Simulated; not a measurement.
# GaP (F-43m): modes against biaxial strain in the (111) plane, part 2 of 2

Aim: how do the optical modes of GaP (F-43m) shift and split under this strain?

DFT LDA, scalar-relativistic, plane waves, PAW; PAW set soft_1.

So far, gap on the k-mesh (eV): step 2 (relaxation) 1.43; step 3 (tight relaxation) 1.39; step 5 (relaxation of a member: biaxial strain of +4 % in the (111) plane) 0.673; step 7 (relaxation of a member: biaxial strain of -4 % in the (111) plane) 0.830. Also mean static dielectric tensor (ions relaxed, fixed cell): step 4 (zone-centre response at rest) 12.5; step 6 (strain 4 %) 13.7.

## (8) Modes of this member: biaxial strain of -4 % in the (111) plane (continued)

Without the LO-TO term. Patterns of degenerate modes are one choice out of their space. Modes at Γ, with each element's share of the kinetic energy:

```
mode  frequency (cm⁻¹)  symmetry  P %  Ga %
   1               0.0  acoustic   31    69
   2               0.0  acoustic   31    69
   3               0.0  acoustic   31    69
   4             384.6        A1   69    31
   5             394.7         E   69    31
   6             394.7         E   69    31
```

Transverse modes. Infrared lines, with heights relative to the strongest:

```
position (cm⁻¹)  label  relative intensity
            385     A1                  61
            395      E                 100
```

Without the LO-TO term the lowest optical mode is real, 385 cm⁻¹, and the highest lies at 394.7 cm⁻¹.

The log warns of the k mesh: “the force constants stand on the 12×12×12 k-mesh, whose period is 13.41 times the interband length at k = (0.0000, 0.0000, 0.0000), direct gap 1.798 eV, under 14: take them and everything formed from them as unconverged”. So the frequencies of this run count as unconverged too.

## (9) All members side by side

The members are set side by side, also those not shown above.

Stress is positive in compression; energies are extrapolated to zero smearing, and E0 is that at rest; the axis is the normal of the plane; the edges not held and the atoms are relaxed in each cell. State of the crystal along the series:

```
strain (%)  in-plane stress (GPa)  free strain along [111] (%)  E - E0 (meV/atom)  gap on mesh (eV)  ε∞ along the axis  ε∞ across the axis, mean  ε0 along the axis  ε0 across the axis, mean  largest Born charge in size, a third of the trace (e)
        -4                  9.513                        2.005              43.97            0.8302              11.04                     10.16              12.88                      11.6                                                  1.961
        -3                  6.913                        1.475              24.28             1.016              10.89                     10.23              12.73                     11.75                                                   1.98
        -2                   4.46                       0.9635              10.59             1.183              10.76                     10.34              12.61                     11.95                                                      2
        -1                  2.155                       0.4733              2.596             1.305              10.67                     10.47              12.51                     12.19                                                  2.022
         0               0.002335                            0                  0             1.387              10.64                     10.64              12.48                     12.48                                                  2.047
         1                     -2                      -0.4518              2.482             1.331              10.59                     10.86              12.41                     12.84                                                  2.072
         2                 -3.848                      -0.8854              9.725             1.092              10.59                     11.11              12.39                     13.27                                                  2.101
         3                 -5.545                         -1.3               21.4            0.8709              10.66                     11.39              12.44                     13.74                                                   2.13
         4                 -7.093                       -1.695              37.19            0.6727              10.74                     11.72               12.5                      14.3                                                  2.162
```

Without the LO-TO term; optical modes are counted from below at rest and tracked from member to member by their patterns, and modes that stay within 0.3 cm⁻¹ of each other stand once; labels, where given, are those at rest; the edges not held and the atoms are relaxed in each cell. Optical modes along the series:

```
strain (%)  optical mode 1 T2, doublet (cm⁻¹)  optical mode 2 T2, singlet (cm⁻¹)
        -4                              394.7                              384.6
        -3                              388.2                              378.7
        -2                                381                              373.5
        -1                              373.2                              368.9
         0                                365                                365
         1                              356.3                              361.6
         2                              347.2                              358.8
         3                              337.8                              356.4
         4                              328.1                              354.5
```

Value and slope at zero strain of a cubic (a lower polynomial where under five rows exist) through the rows within 2 % of rest. Slopes at rest:

```
                      mode  frequency (cm⁻¹)  shift per percent of strain (cm⁻¹)  shift per GPa of compressive stress (cm⁻¹)
optical mode 1 T2, doublet               365                               -8.49                                        4.08
optical mode 2 T2, singlet               365                               -3.63                                        1.75
```

## (10) Results

```yaml
members: 9
highest_optical_mode_at_the_zone_centre_no_lo_to_term_at_rest: 365.0 cm⁻¹
biaxial_modulus_in_the_111_plane: 208 GPa
optical_mode_1_t2_doublet_shift_per_percent: -8.49 cm⁻¹
optical_mode_2_t2_singlet_shift_per_percent: -3.63 cm⁻¹
```

The stress changes by 2.08 GPa for each percent, a biaxial modulus of 208 GPa in the (111) plane. For each percent the free edge responds with -0.46 %. The strain lowers the symmetry: the level at 365.0 cm⁻¹ splits, into 394.7 and 384.6 cm⁻¹ at -4 %. The fastest shift in the table of slopes is -8.5 cm⁻¹ for each percent (optical mode 1 T2, doublet), or 4.1 cm⁻¹ for each GPa of compressive stress. For small strain, the measured shift of a line that Raman or infrared light can see, divided by its slope, estimates the stress, if the state of stress is of this kind. For infrared-active modes these slopes hold for the transverse lines; longitudinal ones carry the field and shift otherwise. With the field response the log warns that the k mesh is coarse for the force constants too, so the frequencies are to be taken as unconverged. These are harmonic frequencies at zero temperature: anharmonic shifts, linewidths and thermal expansion are left out. The PAW files were made for PBE; the program adapts parts of them to the functional of the run, but their partial waves stay those of PBE, an approximation that was not tested in this session. Only the zone centre was solved, so an instability at another wavevector cannot show here.

Wall times in the study that this comes from, which may hold more runs than are used here (LDA, GaP, 2 atoms, k-mesh 12×12×12, cutoff 420 eV), all on 4 threads of Intel Xeon 6975P-C (Granite Rapids), shared host:

| run | runs | wall time |
| --- | --- | --- |
| cell relaxation | 6 | 6.6 to 6.9 s each |
| DFPT phonons | 7 | 21 to 23 s each |

[Logs are printed without paths, hosts, clocks, repeated set-up lines and the standing remarks that a program may print on its own settings, such as how far it seeks lower states.]

[Hosts, paths, dates, database ids (printed as entryN), source tags and the programs' standing remarks are cut or masked in the printed files.]
